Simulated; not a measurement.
# Relaxing BH7C4N2O2F2 (P2_1/c) (144 atoms)

How does BH7C4N2O2F2 (P2_1/c) (144 atoms) relax, and what do bonds, charges and levels look like afterwards?

Calculated with an electronic-structure code; Kohn-Sham DFT, PBE+D4, PAW (set soft_2), plane waves.

Most raw output is cut from this account.

## (1) The structure

The cell holds 144 atoms: 8 B, 56 H, 32 C, 16 N, 16 O and 16 F. Cell: a = 13.453 Å, b = 13.548 Å, c = 8.879 Å, α = 90.0°, β = 121.7°, γ = 90.0°. It derives from BH7C4N2O2F2 (P2_1/c), repeated 2×1×1. BH7C4N2O2F2, space group P2_1/c, structure from the Crystallography Open Database, 2 x 1 x 1 conventional cells; positions as listed.

What the set-up can't give: Only the Γ point is sampled, in a cell whose shortest periodic width is 8 Å.

## (2) Single point at the start

A single point comes first, to see the forces before anything moves.

File input.yaml:

```yaml
crystal:
  lattice:
    - [13.4532, 0.0, 0.0]
    - [0.0, 13.5479, 0.0]
    - [-4.6659, 0.0, 7.55385]
  atoms:
    - { symbol: B, position: [0.08342, 0.8476, 0.21015] }
    - { symbol: B, position: [0.41658, 0.3476, 0.28985] }
    - { symbol: B, position: [0.41657, 0.1524, 0.78985] }
    - { symbol: B, position: [0.08343, 0.6524, 0.71015] }
    - { symbol: H, position: [0.0248, 0.9523, 0.6483] }
    - { symbol: H, position: [0.4752, 0.4523, 0.8517] }
    - { symbol: H, position: [0.4752, 0.0477, 0.3517] }
    - { symbol: H, position: [0.0248, 0.5477, 0.1483] }
    - { symbol: H, position: [0.38675, 0.9458, 0.5116] }
    - { symbol: H, position: [0.11325, 0.4458, 0.9884] }
    - { symbol: H, position: [0.11325, 0.0542, 0.4884] }
    - { symbol: H, position: [0.38675, 0.5542, 0.0116] }
    - { symbol: H, position: [0.4687, 0.8545, 0.5331] }
    - { symbol: H, position: [0.0313, 0.3545, 0.9669] }
    - { symbol: H, position: [0.0313, 0.1455, 0.4669] }
    - { symbol: H, position: [0.4687, 0.6455, 0.0331] }
    - { symbol: H, position: [0.3348, 0.7793, 0.7703] }
    - { symbol: H, position: [0.1652, 0.2793, 0.7297] }
    - { symbol: H, position: [0.1652, 0.2207, 0.2297] }
    - { symbol: H, position: [0.3348, 0.7207, 0.2703] }
    - { symbol: H, position: [0.30775, 0.7784, 0.5719] }
    - { symbol: H, position: [0.19225, 0.2784, 0.9281] }
    - { symbol: H, position: [0.19225, 0.2216, 0.4281] }
    - { symbol: H, position: [0.30775, 0.7216, 0.0719] }
    - { symbol: H, position: [0.26895, 0.8708, 0.6417] }
    - { symbol: H, position: [0.23105, 0.3708, 0.8583] }
    - { symbol: H, position: [0.23105, 0.1292, 0.3583] }
    - { symbol: H, position: [0.26895, 0.6292, 0.1417] }
    - { symbol: H, position: [0.1593, 0.9331, 0.8943] }
    - { symbol: H, position: [0.3407, 0.4331, 0.6057] }
    - { symbol: H, position: [0.3407, 0.0669, 0.1057] }
    - { symbol: H, position: [0.1593, 0.5669, 0.3943] }
    [... 106 atom lines left out ...]
    - { symbol: F, position: [0.97207, 0.14193, 0.69872] }
    - { symbol: F, position: [0.52793, 0.64193, 0.80128] }
    - { symbol: F, position: [0.64478, 0.75978, 0.25225] }
    - { symbol: F, position: [0.85522, 0.25978, 0.24775] }
    - { symbol: F, position: [0.85522, 0.24022, 0.74775] }
    - { symbol: F, position: [0.64478, 0.74022, 0.75225] }
kpoints:
  mp_grid: { grid: [1, 1, 1] }
hamiltonian:
  xc: pbe
  dispersion: d4
scf:
  occupations: { method: fixed }
output:
  forces: true
  stress: true
  populations: intrinsic
  dos:
    method: { smearing: { sigma: 0.08 } }
    de: 0.1
    projected: { site_lists: { B: [B], C: [C], F: [F], H: [H], "N": ["N"] } }
  eigenvalues: true
```

Command:

```console
> dft run input.yaml --threads 4 --pin off --max-ram 8192MiB --backend cpu --events-out ev --progress --plain --runs-dir out
```

Run time: 44 s. Hardware: 4 threads of Arm Neoverse N1, shared host; peak memory 1.9 GiB; 2.8 min of CPU time.

The program notes that positions were snapped to a detected symmetry.

Numbers from this run:

- free energy: -38329.7994 eV
- free energy per atom: -266.1792 eV/atom
- SCF cycles: 9
- pressure: 13.25 GPa
- r.m.s. force component: 2.39 eV/Å
- longest force: 7.061 eV/Å
- Fermi energy: 0.4612 eV
- gap (highest filled to lowest empty level): 3.032 eV

The r.m.s. force component of 2.4 eV/Å and the pressure of 13 GPa set the starting point.

Neighbours are counted within 1.34 Å (H-C), 1.85 Å (C-C), 1.62 Å (C-N), 1.68 Å (C-O), 1.72 Å (F-B), 1.55 Å (N-O), 1.83 Å (O-B).

Length of the force by element and coordination:

| element | coordination | atoms | mean length of the force (eV/Å) | spread | least | most |
| --- | --- | --- | --- | --- | --- | --- |
| B | all | 8 | 0.357 | 0 | 0.357 | 0.357 |
| C | all | 32 | 4.36 | 2.05 | 1.05 | 6.67 |
| C | 3 | 16 | 3.86 | 2.81 | 1.05 | 6.67 |
| C | 4 | 16 | 4.85 | 0.0463 | 4.81 | 4.9 |
| F | all | 16 | 0.773 | 0.0287 | 0.745 | 0.802 |
| H | all | 56 | 5.46 | 0.659 | 5.07 | 7.06 |
| N | all | 16 | 1.02 | 0.119 | 0.904 | 1.14 |
| N | 2 | 8 | 0.904 | 0 | 0.904 | 0.904 |
| N | 3 | 8 | 1.14 | 0 | 1.14 | 1.14 |
| O | all | 16 | 0.615 | 0.197 | 0.417 | 0.812 |

## (3) Relaxation

The atoms are relaxed in the fixed cell, aiming at the force tolerance of the input.

input.yaml, the sections that differ from step 2:

```yaml
output:
  forces: true
relax:
  f_tol: 0.05
  max_steps: 200
# crystal, kpoints, hamiltonian, scf: as in step 2
```

The job ended after 3.1 min (4 threads; peak memory 1.8 GiB; 12 min of CPU time).

Step by step:

| step | energy less that of the first step (eV) | largest force component (eV/Å) |
| --- | --- | --- |
| 1 | 0.0000 | 5.5713 |
| 2 | -15.2688 | 1.3743 |
| 3 | -16.5055 | 0.4527 |
| 4 | -16.2122 | 0.7548 |
| 5 | -16.5929 | 0.0798 |
| 6 | -16.5993 | 0.1331 |
| 7 | -16.6316 | 0.0726 |
| 8 | -16.6360 | 0.0137 |

Relaxation step 4 was tried and not accepted.

Forces are held to the 8 operations that the run works with; a distortion that breaks them can't arise in this run.

The atoms that moved most (Å):

| atom | dx | dy | dz | length |
| --- | --- | --- | --- | --- |
| H31 | -0.116 | -0.171 | 0.008 | 0.207 |
| H103 | -0.116 | -0.171 | 0.008 | 0.207 |
| H102 | -0.116 | 0.171 | 0.008 | 0.207 |
| H30 | -0.116 | 0.171 | 0.008 | 0.207 |
| H104 | 0.116 | -0.171 | -0.008 | 0.207 |
| H101 | 0.116 | 0.171 | -0.008 | 0.207 |
| H32 | 0.116 | -0.171 | -0.008 | 0.207 |
| H29 | 0.116 | 0.171 | -0.008 | 0.207 |

The relaxation changed the energy by -116 meV/atom, and atoms moved by 0.11 Å r.m.s., 0.21 Å at most.

## (4) Local order after relaxation

Bonds before and after, by the cutoffs listed below:

| pair | bonds before | bonds after | mean before (Å) | mean after (Å) | spread before (Å) | spread after (Å) |
| --- | --- | --- | --- | --- | --- | --- |
| H-C | 56 | 56 | 0.976 | 1.093 | 0.011 | 0.003 |
| C-C | 8 | 8 | 1.469 | 1.453 | 0.000 | 0.000 |
| C-N | 32 | 32 | 1.379 | 1.385 | 0.088 | 0.075 |
| C-O | 8 | 8 | 1.294 | 1.305 | 0.000 | 0.000 |
| F-B | 16 | 16 | 1.375 | 1.391 | 0.008 | 0.008 |
| N-O | 8 | 8 | 1.382 | 1.361 | 0.000 | 0.000 |
| O-B | 16 | 16 | 1.483 | 1.496 | 0.022 | 0.010 |

Density 1.58 g/cm³, 9.561 Å³ an atom.

Pair distribution functions g(r), in bins of 0.2 Å:

| r (Å) | total | H-H | H-C | H-F | H-N | H-O | H-B |
| --- | --- | --- | --- | --- | --- | --- | --- |
| 1.00 | 2.56 | 0.00 | 14.80 | 0.00 | 0.00 | 0.00 | 0.00 |
| 1.20 | 0.26 | 0.00 | 0.00 | 0.00 | 0.00 | 0.00 | 0.00 |
| 1.40 | 1.92 | 0.00 | 0.00 | 0.00 | 0.00 | 0.00 | 0.00 |
| 1.60 | 0.18 | 0.00 | 0.00 | 0.00 | 0.00 | 0.00 | 0.00 |
| 1.80 | 0.81 | 5.30 | 0.00 | 0.00 | 0.00 | 0.00 | 0.00 |
| 2.00 | 0.41 | 0.71 | 0.00 | 0.00 | 3.46 | 0.00 | 0.00 |
| 2.20 | 0.62 | 0.00 | 0.49 | 0.00 | 4.33 | 0.00 | 0.00 |
| 2.40 | 1.39 | 0.00 | 0.00 | 1.63 | 0.86 | 1.71 | 0.00 |
| 2.60 | 1.07 | 2.51 | 2.20 | 2.21 | 0.00 | 0.69 | 0.00 |
| 2.80 | 0.59 | 0.36 | 0.90 | 0.59 | 1.25 | 0.64 | 0.00 |
| 3.00 | 0.79 | 0.60 | 0.82 | 2.19 | 0.57 | 1.07 | 1.03 |
| 3.20 | 0.91 | 0.55 | 0.48 | 0.94 | 0.47 | 1.94 | 1.91 |
| 3.40 | 0.95 | 0.96 | 1.48 | 1.71 | 0.42 | 0.43 | 0.00 |
| 3.60 | 1.36 | 1.72 | 0.20 | 1.53 | 0.73 | 1.92 | 4.58 |
| 3.80 | 0.81 | 0.39 | 0.86 | 0.00 | 0.69 | 0.66 | 1.33 |
| 4.00 | 0.99 | 0.36 | 1.21 | 1.24 | 1.22 | 0.92 | 1.21 |
| 4.20 | 1.30 | 1.41 | 1.08 | 1.94 | 0.27 | 2.48 | 2.79 |
| 4.40 | 1.09 | 1.14 | 1.26 | 1.01 | 0.75 | 1.52 | 0.99 |
| 4.60 | 0.96 | 0.92 | 0.35 | 1.16 | 1.64 | 1.63 | 1.37 |
| 4.80 | 1.06 | 1.22 | 0.84 | 0.86 | 1.48 | 1.49 | 0.84 |
| 5.00 | 1.04 | 0.55 | 1.65 | 0.77 | 1.36 | 0.57 | 1.96 |
| 5.20 | 0.92 | 0.52 | 1.27 | 1.27 | 0.73 | 0.35 | 0.70 |
| 5.40 | 0.88 | 0.76 | 0.84 | 1.33 | 1.18 | 0.67 | 1.02 |
| 5.60 | 0.94 | 0.88 | 0.93 | 0.31 | 1.26 | 1.74 | 0.62 |
| 5.80 | 1.02 | 1.48 | 1.17 | 1.02 | 1.01 | 0.58 | 0.00 |
| 6.00 | 1.07 | 1.40 | 1.50 | 1.08 | 0.95 | 0.95 | 0.82 |
| 6.20 | 0.90 | 0.76 | 0.89 | 0.76 | 1.41 | 0.77 | 0.00 |
| 6.40 | 0.89 | 0.78 | 1.01 | 0.83 | 0.72 | 0.72 | 0.71 |

Bonds by pair of elements; cutoffs follow the first minimum of g(r), held within bounds set by covalent radii, and pairs that aren't listed don't count as bonded:

| pair A-B | cutoff (Å) | bonds | mean length (Å) | spread (Å) | shortest (Å) | B about A | A about B |
| --- | --- | --- | --- | --- | --- | --- | --- |
| H-C | 1.34 | 56 | 1.09 | 0.003 | 1.09 | 1 | 1.75 |
| C-C | 1.85 | 8 | 1.45 | 0 | 1.45 | 0.5 | 0.5 |
| C-N | 1.79 | 32 | 1.39 | 0.075 | 1.30 | 1 | 2 |
| C-O | 1.73 | 8 | 1.30 | 0 | 1.30 | 0.25 | 0.5 |
| F-B | 1.72 | 16 | 1.39 | 0.008 | 1.38 | 1 | 2 |
| N-O | 1.55 | 8 | 1.36 | 0 | 1.36 | 0.5 | 0.5 |
| O-B | 1.83 | 16 | 1.50 | 0.01 | 1.49 | 1 | 2 |

How many atoms have how many bonded neighbours:

| element | mean | 1 | 2 | 3 | 4 |
| --- | --- | --- | --- | --- | --- |
| B | 4 | 0 | 0 | 0 | 8 |
| C | 3.5 | 0 | 0 | 16 | 16 |
| F | 1 | 16 | 0 | 0 | 0 |
| H | 1 | 56 | 0 | 0 | 0 |
| N | 2.5 | 0 | 8 | 8 | 0 |
| O | 2 | 0 | 16 | 0 | 0 |

Bond angles (no mean is given where the spread exceeds 20°):

| angle | count | mean (°) | spread (°) |
| --- | --- | --- | --- |
| H-C-N | 56 | 110 | 2.1 |
| H-C-H | 48 | 109 | 0.5 |
| F-B-O | 32 | 109 | 0.7 |
| C-N-C | 24 | 120 | 3.6 |
| C-C-N | 16 | 123 | 0.3 |

Bond length by coordination (bonds to H left out):

| element | coordination | atoms | mean bond length (Å) |
| --- | --- | --- | --- |
| C | 3 | 16 | 1.37 |
| C | 4 | 16 | 1.46 |
| N | 2 | 8 | 1.33 |
| N | 3 | 8 | 1.41 |

Rings of the network by King's shortest-path rule, up to 12 atoms, one path for each pair of neighbours; H, halogens, alkali and alkaline-earth atoms are left out, and the last column divides by all other atoms, bonded or not:

| ring size (atoms) | rings | per network atom |
| --- | --- | --- |
| 6 | 8 | 0.111 |

By these cutoffs all B atoms have 4, 50 % of C atoms have 3 and as many 4, all F atoms have 1 and all H atoms have 1 bonded neighbour. The H-C-N angle averages 110° with a spread of 2°. All rings counted have 6 atoms.

## (5) Single point at the relaxed geometry

The electronic structure is read at the final geometry, in a run of its own.

File input.yaml:

```yaml
crystal:
  lattice:
    - [13.4532, 0.0, 0.0]
    - [0.0, 13.5479, 0.0]
    - [-4.6659, 0.0, 7.55385]
  atoms:
    - { symbol: B, position: [0.08929, 0.84856, 0.22016] }
    - { symbol: B, position: [0.41071, 0.34856, 0.27984] }
    - { symbol: B, position: [0.41071, 0.15144, 0.77984] }
    - { symbol: B, position: [0.08929, 0.65144, 0.72016] }
    - { symbol: H, position: [0.03132, 0.96077, 0.65423] }
    - { symbol: H, position: [0.46868, 0.46077, 0.84577] }
    - { symbol: H, position: [0.46868, 0.03923, 0.34577] }
    - { symbol: H, position: [0.03132, 0.53923, 0.15423] }
    - { symbol: H, position: [0.37841, 0.94516, 0.5079] }
    - { symbol: H, position: [0.12159, 0.44516, 0.9921] }
    - { symbol: H, position: [0.12159, 0.05484, 0.4921] }
    - { symbol: H, position: [0.37841, 0.55484, 0.0079] }
    - { symbol: H, position: [0.47623, 0.84782, 0.53459] }
    - { symbol: H, position: [0.02377, 0.34782, 0.96541] }
    - { symbol: H, position: [0.02377, 0.15218, 0.46541] }
    - { symbol: H, position: [0.47623, 0.65218, 0.03459] }
    - { symbol: H, position: [0.34312, 0.76914, 0.78726] }
    - { symbol: H, position: [0.15688, 0.26914, 0.71274] }
    - { symbol: H, position: [0.15688, 0.23086, 0.21274] }
    - { symbol: H, position: [0.34312, 0.73086, 0.28726] }
    - { symbol: H, position: [0.31366, 0.77294, 0.56587] }
    - { symbol: H, position: [0.18634, 0.27294, 0.93413] }
    - { symbol: H, position: [0.18634, 0.22706, 0.43413] }
    - { symbol: H, position: [0.31366, 0.72706, 0.06587] }
    - { symbol: H, position: [0.26688, 0.87146, 0.64723] }
    - { symbol: H, position: [0.23312, 0.37146, 0.85277] }
    - { symbol: H, position: [0.23312, 0.12854, 0.35277] }
    - { symbol: H, position: [0.26688, 0.62854, 0.14723] }
    - { symbol: H, position: [0.16759, 0.94571, 0.89326] }
    - { symbol: H, position: [0.33241, 0.44571, 0.60674] }
    - { symbol: H, position: [0.33241, 0.05429, 0.10674] }
    - { symbol: H, position: [0.16759, 0.55429, 0.39326] }
    [... 106 atom lines left out ...]
    - { symbol: F, position: [0.96486, 0.13919, 0.68491] }
    - { symbol: F, position: [0.53514, 0.63919, 0.81509] }
    - { symbol: F, position: [0.64991, 0.75902, 0.2601] }
    - { symbol: F, position: [0.85009, 0.25902, 0.2399] }
    - { symbol: F, position: [0.85009, 0.24098, 0.7399] }
    - { symbol: F, position: [0.64991, 0.74098, 0.7601] }
kpoints:
  mp_grid: { grid: [1, 1, 1] }
hamiltonian:
  xc: pbe
  dispersion: d4
scf:
  occupations: { method: fixed }
output:
  forces: true
  stress: true
  populations: true
  dos:
    method: { smearing: { sigma: 0.15 } }
    de: 0.1
    projected: { site_lists: { B: [B], C: [C], F: [F], H: [H], "N": ["N"] } }
  eigenvalues: true
  write_density: true
  write_potential: true
  volumetric_format: npy
  elf: true
```

Elapsed: 45 s, on 4 threads; peak memory 1.9 GiB; 2.9 min of CPU time.

Numbers from this run:

```yaml
free_energy: -38346.4354 eV
free_energy_per_atom: -266.2947 eV/atom
scf_cycles: 9
pressure: 0.2799 GPa
r_m_s_force_component: 0.00554 eV/Å
longest_force: 0.01803 eV/Å
fermi_energy: 0.5177 eV
spacing_of_highest_filled_and_lowest_empty_level: 2.877 eV
spilling_of_the_projection: 0.0112
```

Löwdin charges by element and coordination (they lack the spilled electrons, 0.039 e an atom on average):

| element | coordination | atoms | mean charge (e) | spread | least | most |
| --- | --- | --- | --- | --- | --- | --- |
| B | all | 8 | 0.748 | 0 | 0.748 | 0.748 |
| C | all | 32 | -0.0895 | 0.303 | -0.342 | 0.401 |
| C | 3 | 16 | 0.162 | 0.239 | -0.0777 | 0.401 |
| C | 4 | 16 | -0.341 | 0.0018 | -0.342 | -0.339 |
| F | all | 16 | -0.356 | 0.0059 | -0.362 | -0.351 |
| H | all | 56 | 0.219 | 0.0073 | 0.208 | 0.234 |
| N | all | 16 | 0.0326 | 0.0066 | 0.0259 | 0.0392 |
| N | 2 | 8 | 0.0259 | 0 | 0.0259 | 0.0259 |
| N | 3 | 8 | 0.0392 | 0 | 0.0392 | 0.0392 |
| O | all | 16 | -0.289 | 0.0173 | -0.306 | -0.272 |

(Continued in part 2 of 2.)

[Logs are printed without paths, hosts, clocks, repeated set-up lines and the standing remarks that a program may print on its own settings, such as how far it seeks lower states.]

[Hosts, paths, dates, database ids (printed as entryN), source tags and the programs' standing remarks are cut or masked in the printed files.]
